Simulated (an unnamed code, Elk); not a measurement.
## KTlSO (model structure): convergence and level of theory in optics

Aim: to see which settings the spectrum of KTlSO (model structure) depends on. The structure is a model built here, which may or may not match a known phase. It was built so: 1 of the 2 O atoms of the cell replaced by S in the R-3m structure of KTlO2. The cell is first relaxed with the unnamed code.

Calculated with Elk 11.2.3 (patched build); DFT, LDA, all-electron APW+lo, Dirac cores, scalar-relativistic bands, independent-particle optical response without local fields.

**1. The structure**

The structure is trigonal, space group R3m (No. 160). The conventional cell has a = 3.706 Å, b = 3.706 Å, c = 19.645 Å, α = 90.00°, β = 90.00°, γ = 120.00°. Nearest to Tl lie 3 S at 2.50 Å and 3 O at 2.50 Å. Nearest to K lie 3 O at 2.92 Å and 3 S at 2.92 Å. S has 3 Tl at 2.50 Å and 3 K at 2.92 Å nearest. O has 3 Tl at 2.50 Å and 3 K at 2.92 Å nearest. 1 of the 2 O atoms of the cell replaced by S in the R-3m structure of KTlO2. Farther neighbours and most contacts between anions are not listed.

**2. Relaxation**

The structure was built or cut out here, so it is relaxed before any spectrum is computed.

This step: DFT, LDA, plane-wave PAW, default files, scalar-relativistic, relaxation (unnamed code).

File input.yaml:

```yaml
crystal:
  lattice:
    - [1.8530316297, 1.0698483102, 6.5484663]
    - [-1.8530316297, 1.0698483102, 6.5484663]
    - [0.0, -2.1396966204, 6.5484663]
  atoms:
    - { symbol: Tl, position: [0.0, 0.0, 0.0] }
    - { symbol: K, position: [0.5, 0.5, 0.5] }
    - { symbol: S, position: [0.26791574, 0.26791574, 0.26791574] }
    - { symbol: O, position: [0.73208426, 0.73208426, 0.73208426] }
kpoints:
  mp_grid: { grid: [7, 7, 7] }
scf:
  occupations: { method: fermi_dirac, width: 0.05 }
hamiltonian:
  xc: lda
output:
  forces: true
  stress: true
relax:
  f_tol: 0.02
  max_steps: 50
  cell: {}
```

Run with:

```
$ dft run input.yaml --threads 2 --pin off --max-ram 5120MiB --backend cpu --events-out ev --progress --plain --runs-dir out
```

Numbers of over 12 decimals in the logs are rounded to 6 here.

What it wrote:

```text
[...]
cell:  # Å, volume = 76.4829 Å³
    - [1.835531, 1.059744, 6.553149]
    - [-1.835531, 1.059744, 6.553149]
    - [2.1154495352583054e-18, -2.119489, 6.553149]
  atoms:
    - { symbol: Tl, position: [0.010858, 0.010858, 0.010858] }
    - { symbol: K, position: [0.485386, 0.485386, 0.485386] }
    - { symbol: S, position: [0.267293, 0.267293, 0.267293] }
    - { symbol: O, position: [0.736463, 0.736463, 0.736463] }
[key lines of the parts left out:]
SCF converged after 4 iterations
Free energy (F): -14068.270768 eV
Fermi energy:    7.607792 eV
P = ⅓ Tr σ = 0.0018 GPa (0.018 kbar)
```

Wall time 33 s (2 threads of Arm Neoverse V1, shared host); peak memory 0.41 GiB; 64 s of CPU time.

Relaxation path:

```tsv
step	energy less that of the first step (eV)	largest force component (eV/Å)	pressure (GPa)	volume (Å³)
1	0.0000	2.8940	1.98	77.89
2	-0.4723	0.4369	-0.34	77.44
3	-0.4885	0.3103	-1.11	78.12
4	-0.5185	0.2098	-0.16	76.46
5	-0.5211	0.0432	-0.13	76.66
6	-0.5214	0.0032	-0.01	76.55
7*	-0.5197	0.0029	-0.06	76.55
8	-0.5198	0.0006	0.00	76.48
9*	-0.5197	0.0006	0.00	76.48
```

Relaxation steps marked * repeat the geometry before them on a plane-wave basis chosen anew for their cell, so energy and pressure can jump there.

The run keeps the 6 symmetry operations that it works with, so distortions that break them were not tested.

```tsv
conventional cell, symmetrised	before	after	change
a (Å)	3.706	3.671	-0.9 %
b (Å)	3.706	3.671	-0.9 %
c (Å)	19.645	19.659	+0.1 %
volume (Å³/atom)	19.47	19.12	-1.8 %
```

The atoms that moved most (Å, as changes of fractional coordinates times the final cell):

```tsv
atom	dx	dy	dz	length
K2	0.000	0.000	-0.287	0.287
Tl1	0.000	0.000	0.213	0.213
O4	0.000	0.000	0.086	0.086
S3	0.000	0.000	-0.012	0.012
```

Final coordinates:

```xyz
4
Lattice="1.8355 1.0597 6.5531 -1.8355 1.0597 6.5531 0.0000 -2.1195 6.5531" Properties=species:S:1:pos:R:3 pbc="T T T"
Tl    0.0000    0.0000    0.2135
K     0.0000    0.0000    9.5424
S     0.0000    0.0000    5.2548
O     0.0000    0.0000   14.4785
```

The relaxation ends with a largest force component of 6.4e-4 eV/Å and a pressure of 0.00 GPa.

**3. Ground state**

First the ground state: is it a metal or has it a gap?

This step: DFT, LDA, all-electron APW+lo, Dirac cores, scalar-relativistic bands, ground state (Elk 11.2.3 (patched build)).

File elk.in:

```
tasks
  0
  120

xctype
  3

nempty
  8

lorbcnd
  .true.

rgkmax
  7.0

swidth
  0.0018375

maxscl
  100

epsengy
  1e-05

sppath
  './'

avec
  3.468651284310 2.002626752721 12.383656024827
  -3.468651284310 2.002626752721 12.383656024827
  0.000000000000 -4.005253505443 12.383656024827

atoms
  4
  'Tl.in'
  1
  0.010857517900 0.010857517900 0.010857517900   0.000 0.000 0.000
  'K.in'
  1
  0.485386420800 0.485386420800 0.485386420800   0.000 0.000 0.000
  'S.in'
  1
  0.267293275400 0.267293275400 0.267293275400   0.000 0.000 0.000
  'O.in'
  1
  0.736462785900 0.736462785900 0.736462785900   0.000 0.000 0.000

ngridk
  6 6 6

vkloff
  0.2500 0.5000 0.6250
```

Run with:

```
$ OMP_NUM_THREADS=2 elk
```

What it wrote:

```text
┌─────────────────────────┐
│ Elk code version 11.2.3 │
└─────────────────────────┘

All units are atomic (Hartree, Bohr, etc.)

┌─────────────────────────────────────────────────┐
│ Ground-state run starting from atomic densities │
└─────────────────────────────────────────────────┘

Lattice vectors :
   3.468651284       2.002626753       12.38365602
  -3.468651284       2.002626753       12.38365602
   0.000000000      -4.005253505       12.38365602

Reciprocal lattice vectors :
  0.9057101438      0.5229119953      0.1691257491
[...]
interstitial                :    5.016753624
 muffin-tins (core leakage)
  species : 1 (Tl)
[...]
species : 2 (K)
[...]
species : 3 (S)
   atom 1                    :    14.35496870     (  0.9749570109E-04)
  species : 4 (O)
   atom 1                    :    7.488476692     ( -0.4510345985E-05)
 total in muffin-tins        :    118.9832464
 total calculated charge     :    123.9972895
 total charge                :    124.0000000
 error                       :   0.2710518151E-02

┌──────────────────────────────┐
│ Self-consistent loop stopped │
└──────────────────────────────┘

Wrote STATE.OUT
[key lines of the parts left out:]
total energy                :     -21351.008114399
```

This step gave:

| Property | Result |
| --- | --- |
| total energy | -21351 Ha |
| Fermi energy | 4.408 eV |
| DOS at the Fermi level | 0.02301 states/eV/cell |
| gap on the k-mesh | 0.3765 eV |
| direct gap on the mesh | 0.4282 eV |

There is a gap, 0.38 eV on this mesh (points off the mesh can give less), so no carriers' term is needed.

**4. Independent particles**

The spectrum is a sum over vertical transitions between filled and empty bands at the fixed density, so many empty bands are needed.

This step: DFT, LDA, all-electron APW+lo, Dirac cores, scalar-relativistic bands, independent-particle optical response without local fields (Elk 11.2.3 (patched build)).

Changes to elk.in since step 3:

```diff
@@ -1,4 +1,7 @@
 tasks
-  0
-  120
+  121
+
+optcomp
+  1 1
+  3 3
 
@@ -17,9 +20,7 @@
 swidth
-  0.0018375
+  0.0055124
 
-maxscl
-  100
-
-epsengy
-  1e-05
+wplot
+  400 100 0
+  0.0 0.91873
```

Run with:

```
$ OMP_NUM_THREADS=2 elk
```

What it wrote:

```text
┌─────────────────────────────────┐
│ Elk code version 11.2.3 started │
└─────────────────────────────────┘

┌────────────────────┐
│ Current task : 121 │
└────────────────────┘
Info(checkmt): changed muffin-tin radius of species 1 (Tl) from   2.8000 to   2.7196
Info(checkmt): changed muffin-tin radius of species 3 (S) from   2.2000 to   2.1427
Info(checkmt): changed muffin-tin radius of species 4 (O) from   1.8000 to   1.7951

Info(findsymcrys): atomic basis shift (lattice) :
  0.9891424821      0.9891424821      0.9891424821
See GEOMETRY.OUT for new atomic positions

Info(dielectric):
 dielectric tensor written to EPSILON_ij.OUT
 optical conductivity written to SIGMA_ij.OUT
 for components
  i = 1, j = 1
  i = 3, j = 3

┌──────────────────┐
│ Elk code stopped │
└──────────────────┘
```

Read-outs, printed or worked out from the files:

| Property | Result |
| --- | --- |
| electronic dielectric constant ε∞, mean over x, y and z (by symmetry where fewer were run) | 7.854 |

The Im ε has structure finer than the step of the table below, so its rows give means over 1 eV, whole bins alone (the curve runs from 0 to 24.9 eV). Peaks (eV: height): E ∥ x 4.9: 11.2; E ∥ z 3.9: 4.82, 6.5: 7.78, 8.2: 8.20.

Sum at mesh points, not converged in k; values under the direct gap are tails of Lorentzian lines. Im ε against photon energy; means over each step:

```tsv
photon energy (eV)	E ∥ x	E ∥ z
1	0.867	0.494
2	2.00	1.88
3	4.23	3.31
4	7.14	4.18
5	9.36	3.94
6	4.76	5.98
7	3.89	6.19
8	3.29	6.22
9	2.49	2.35
10	1.80	1.72
11	1.76	1.77
12	1.44	1.38
13	1.12	1.26
14	1.06	1.05
15	0.882	1.05
16	0.908	0.869
17	1.09	0.818
18	1.38	0.943
19	0.887	0.899
20	0.866	0.959
21	0.812	0.806
22	1.02	1.24
23	0.973	1.20
24	0.780	0.789
```

**5. RPA with local fields**

Local fields let the induced charge screen the field inside the cell, which as a rule lowers ε, most along directions where the density is uneven.

This step: DFT, LDA, all-electron APW+lo, Dirac cores, scalar-relativistic bands, RPA, optical limit (Elk 11.2.3 (patched build)).

Changes to elk.in since step 4:

```diff
@@ -1,3 +1,9 @@
 tasks
-  121
+  320
+
+fxctype
+  1
+
+gmaxrf
+  2
```

Run with:

```
$ OMP_NUM_THREADS=2 elk
```

What it wrote:

```text
┌─────────────────────────────────┐
│ Elk code version 11.2.3 started │
└─────────────────────────────────┘

┌────────────────────┐
│ Current task : 320 │
└────────────────────┘
Info(checkmt): changed muffin-tin radius of species 1 (Tl) from   2.8000 to   2.7196
Info(checkmt): changed muffin-tin radius of species 3 (S) from   2.2000 to   2.1427
Info(checkmt): changed muffin-tin radius of species 4 (O) from   1.8000 to   1.7951

Info(findsymcrys): atomic basis shift (lattice) :
  0.9891424821      0.9891424821      0.9891424821
See GEOMETRY.OUT for new atomic positions

Info(tddftlr):
 Dielectric tensor written to EPSILON_TDDFT_ij.OUT
 Inverse written to EPSINV_TDDFT_ij.OUT
 Macroscopic part written to EPSM_TDDFT_ij.OUT
 for components
  i = 1, j = 1
  i = 3, j = 3

 Faraday angle parameters Δδ and Δβ written to FARADAY.OUT
 MOKE Kerr angle written to KERR_TDDFT.OUT
 Magnetic linear dichroism (MLD) spectrum written to MLD.OUT

 Note that the q-vector is zero and therefore the head of the
 tensor is a 3 × 3 matrix and the wings are 3 × ngrf matrices

┌──────────────────┐
│ Elk code stopped │
└──────────────────┘
```

This step gave:

- electronic dielectric constant ε∞, mean over x, y and z (by symmetry where fewer were run): 6.837

The runs together, line E ∥ x. Table of Im ε, E ∥ x by photon energy; read off at these points:

```tsv
photon energy (eV)	base run	RPA with local fields
0.00	0	-
0.50	1.23	1.22
1.00	0.928	0.910
1.50	0.900	0.837
2.00	2.03	1.77
2.50	2.97	2.64
3.00	4.70	4.45
3.50	4.45	3.90
4.00	7.85	6.64
4.50	8.60	7.62
4.87	11.2	10.1
5.00	10.4	9.61
5.50	7.00	7.30
6.00	4.27	4.26
6.50	3.78	3.39
7.00	3.83	3.27
7.50	3.81	3.40
8.00	3.38	2.97
8.50	2.88	2.76
9.00	2.48	2.42
9.50	1.93	1.84
10.00	1.79	1.63
10.50	1.77	1.57
11.00	1.75	1.58
11.50	1.75	1.51
12.00	1.39	1.36
12.50	1.22	1.17
13.00	1.12	1.06
13.50	1.08	1.02
14.00	1.05	0.970
14.50	1.02	1.01
15.00	0.855	0.882
15.50	0.857	0.805
16.00	0.989	0.924
16.50	0.819	0.790
17.00	1.08	0.832
17.50	1.38	0.906
18.00	1.52	1.09
18.50	1.06	0.846
19.00	0.862	0.727
19.50	0.837	0.667
20.00	0.835	0.666
20.50	0.826	0.610
21.00	0.807	0.580
21.50	0.822	0.519
22.00	1.07	0.544
22.50	1.14	0.559
23.00	0.957	0.575
23.50	0.834	0.609
24.00	0.774	0.577
24.50	0.725	0.577
```

ε∞ goes from 7.85 to 6.84.

**6. Bootstrap kernel with scissors of 0.5 eV**

A long-range kernel whose strength is iterated with ε.

This step: DFT, LDA, all-electron APW+lo, Dirac cores, scalar-relativistic bands, linear-response TDDFT with the bootstrap kernel, optical limit (Elk 11.2.3 (patched build)).

Changes to elk.in since step 5:

```diff
@@ -4,3 +4,3 @@
 fxctype
-  1
+  210
 
@@ -31,2 +31,5 @@
   0.0 0.91873
+
+scissor
+  0.018375
```

Run with:

```
$ OMP_NUM_THREADS=2 elk
```

What it wrote:

```text
┌─────────────────────────────────┐
│ Elk code version 11.2.3 started │
└─────────────────────────────────┘

┌────────────────────┐
│ Current task : 320 │
└────────────────────┘
Info(checkmt): changed muffin-tin radius of species 1 (Tl) from   2.8000 to   2.7196
Info(checkmt): changed muffin-tin radius of species 3 (S) from   2.2000 to   2.1427
Info(checkmt): changed muffin-tin radius of species 4 (O) from   1.8000 to   1.7951

Info(findsymcrys): atomic basis shift (lattice) :
  0.9891424821      0.9891424821      0.9891424821
See GEOMETRY.OUT for new atomic positions
Info(tddftlr): done 10 bootstrap iterations
 head of matrix v⁻¹⸍² f_xc v⁻¹⸍² :   0.1286988052
  multiplied by -4π gives α :   -1.617276884

Info(tddftlr):
 Dielectric tensor written to EPSILON_TDDFT_ij.OUT
 Inverse written to EPSINV_TDDFT_ij.OUT
 Macroscopic part written to EPSM_TDDFT_ij.OUT
 for components
  i = 1, j = 1
  i = 3, j = 3

 Faraday angle parameters Δδ and Δβ written to FARADAY.OUT
 MOKE Kerr angle written to KERR_TDDFT.OUT
 Magnetic linear dichroism (MLD) spectrum written to MLD.OUT

 Note that the q-vector is zero and therefore the head of the
 tensor is a 3 × 3 matrix and the wings are 3 × ngrf matrices

┌──────────────────┐
│ Elk code stopped │
└──────────────────┘
```

Numbers from this step:

- electronic dielectric constant ε∞, mean over x, y and z (by symmetry where fewer were run): 6.696

The runs together, line E ∥ x. Im ε, E ∥ x against photon energy; read off at these points:

```tsv
photon energy (eV)	RPA with local fields	bootstrap kernel with scissors of 0.5 eV
1.0	0.910	1.53
2.0	1.77	1.11
3.0	4.45	3.57
4.0	6.64	5.09
4.9	10.0	8.61
5.0	9.61	8.97
5.3	7.94	10.7
6.0	4.26	6.63
7.0	3.27	3.24
8.0	2.97	3.26
9.0	2.42	2.64
10.0	1.63	1.76
11.0	1.58	1.54
12.0	1.36	1.49
13.0	1.06	1.15
14.0	0.970	1.00
15.0	0.882	1.00
16.0	0.924	0.803
17.0	0.832	0.785
18.0	1.09	0.919
19.0	0.727	0.845
20.0	0.666	0.667
21.0	0.580	0.611
22.0	0.544	0.523
23.0	0.575	0.570
24.0	0.577	0.624
```

Against “RPA with local fields”: ε∞ goes from 6.84 to 6.70. Kernel and scissors change together here, so their effects are mixed.

**7. ALDA kernel**

The adiabatic LDA kernel adds short-range exchange and correlation to the response; in crystals it binds no excitons.

This step: DFT, LDA, all-electron APW+lo, Dirac cores, scalar-relativistic bands, linear-response TDDFT with the ALDA kernel, optical limit (Elk 11.2.3 (patched build)).

Changes to elk.in since step 6:

```diff
@@ -4,3 +4,3 @@
 fxctype
-  210
+  3
 
@@ -31,5 +31,2 @@
   0.0 0.91873
-
-scissor
-  0.018375
```

Run with:

```
$ OMP_NUM_THREADS=2 elk
```

What it wrote:

```text
┌─────────────────────────────────┐
│ Elk code version 11.2.3 started │
└─────────────────────────────────┘

┌────────────────────┐
│ Current task : 320 │
└────────────────────┘
Info(checkmt): changed muffin-tin radius of species 1 (Tl) from   2.8000 to   2.7196
Info(checkmt): changed muffin-tin radius of species 3 (S) from   2.2000 to   2.1427
Info(checkmt): changed muffin-tin radius of species 4 (O) from   1.8000 to   1.7951

Info(findsymcrys): atomic basis shift (lattice) :
  0.9891424821      0.9891424821      0.9891424821
See GEOMETRY.OUT for new atomic positions

Info(tddftlr):
 Dielectric tensor written to EPSILON_TDDFT_ij.OUT
 Inverse written to EPSINV_TDDFT_ij.OUT
 Macroscopic part written to EPSM_TDDFT_ij.OUT
 for components
  i = 1, j = 1
  i = 3, j = 3

 Faraday angle parameters Δδ and Δβ written to FARADAY.OUT
 MOKE Kerr angle written to KERR_TDDFT.OUT
 Magnetic linear dichroism (MLD) spectrum written to MLD.OUT

 Note that the q-vector is zero and therefore the head of the
 tensor is a 3 × 3 matrix and the wings are 3 × ngrf matrices

┌──────────────────┐
│ Elk code stopped │
└──────────────────┘
```

This step gave:

- electronic dielectric constant ε∞, mean over x, y and z (by symmetry where fewer were run): 7.089

The runs together, line E ∥ x. Table of Im ε, E ∥ x by photon energy; read off at these points:

```tsv
photon energy (eV)	RPA with local fields	ALDA kernel
1.0	0.910	0.946
2.0	1.77	1.91
3.0	4.45	4.57
4.0	6.64	7.36
4.9	10.0	10.6
5.0	9.61	9.93
6.0	4.26	4.13
7.0	3.27	3.31
8.0	2.97	3.03
9.0	2.42	2.41
10.0	1.63	1.68
11.0	1.58	1.63
12.0	1.36	1.39
13.0	1.06	1.09
14.0	0.970	1.02
15.0	0.882	0.898
16.0	0.924	0.953
17.0	0.832	0.901
18.0	1.09	1.16
19.0	0.727	0.752
20.0	0.666	0.691
21.0	0.580	0.615
22.0	0.544	0.607
23.0	0.575	0.712
24.0	0.577	0.663
```

Against “RPA with local fields”: ε∞ goes from 6.84 to 7.09.

**8. Broadening, 0.05 eV**

Only the lines' width or shape changes, not the transitions.

This step: DFT, LDA, all-electron APW+lo, Dirac cores, scalar-relativistic bands, independent-particle optical response without local fields (Elk 11.2.3 (patched build)).

Changes to elk.in since step 7:

```diff
@@ -1,9 +1,3 @@
 tasks
-  320
-
-fxctype
-  3
-
-gmaxrf
-  2
+  121
 
@@ -26,3 +20,3 @@
 swidth
-  0.0055124
+  0.0018375
```

Run with:

```
$ OMP_NUM_THREADS=2 elk
```

What it wrote:

```text
┌─────────────────────────────────┐
│ Elk code version 11.2.3 started │
└─────────────────────────────────┘

┌────────────────────┐
│ Current task : 121 │
└────────────────────┘
Info(checkmt): changed muffin-tin radius of species 1 (Tl) from   2.8000 to   2.7196
Info(checkmt): changed muffin-tin radius of species 3 (S) from   2.2000 to   2.1427
Info(checkmt): changed muffin-tin radius of species 4 (O) from   1.8000 to   1.7951

Info(findsymcrys): atomic basis shift (lattice) :
  0.9891424821      0.9891424821      0.9891424821
See GEOMETRY.OUT for new atomic positions

Info(dielectric):
 dielectric tensor written to EPSILON_ij.OUT
 optical conductivity written to SIGMA_ij.OUT
 for components
  i = 1, j = 1
  i = 3, j = 3

┌──────────────────┐
│ Elk code stopped │
└──────────────────┘
```

Numbers from this step:

| Quantity | Value |
| --- | --- |
| electronic dielectric constant ε∞, mean over x, y and z (by symmetry where fewer were run) | 8.079 |

The Im ε, E ∥ x has structure finer than the step of the table below, so its rows give means over 1 eV, whole bins alone (the curve runs from 0 to 24.9 eV). Peaks (eV: height): base run 4.9: 11.2; broadening, 0.05 eV 0.4: 3.14, 2.2: 4.65, 2.9: 5.31, 4.1: 10.9, 4.8: 14.8.

The runs together, line E ∥ x. The Im ε, E ∥ x by photon energy; means over each step:

```tsv
photon energy (eV)	base run	broadening, 0.05 eV
1	0.867	0.791
2	2.00	1.88
3	4.23	4.28
4	7.14	7.40
5	9.36	10.1
6	4.76	4.57
7	3.89	3.97
8	3.29	3.29
9	2.49	2.50
10	1.80	1.75
11	1.76	1.77
12	1.44	1.44
13	1.12	1.10
14	1.06	1.06
15	0.882	0.849
16	0.908	0.892
17	1.09	1.08
18	1.38	1.45
19	0.887	0.858
20	0.866	0.872
21	0.812	0.792
22	1.02	1.05
23	0.973	0.990
24	0.780	0.784
```

ε∞ goes from 7.85 to 8.08.

(Continued in part 2 of 2.)

[Machine, clock and banner lines and Python warnings are left out of the logs.]

[Logs are printed without paths, hosts, clocks, repeated set-up lines and the standing remarks that a program may print on its own settings, such as how far it seeks lower states.]

[Hosts, paths, dates, database ids (printed as entryN), source tags and the programs' standing remarks are cut or masked in the printed files.]
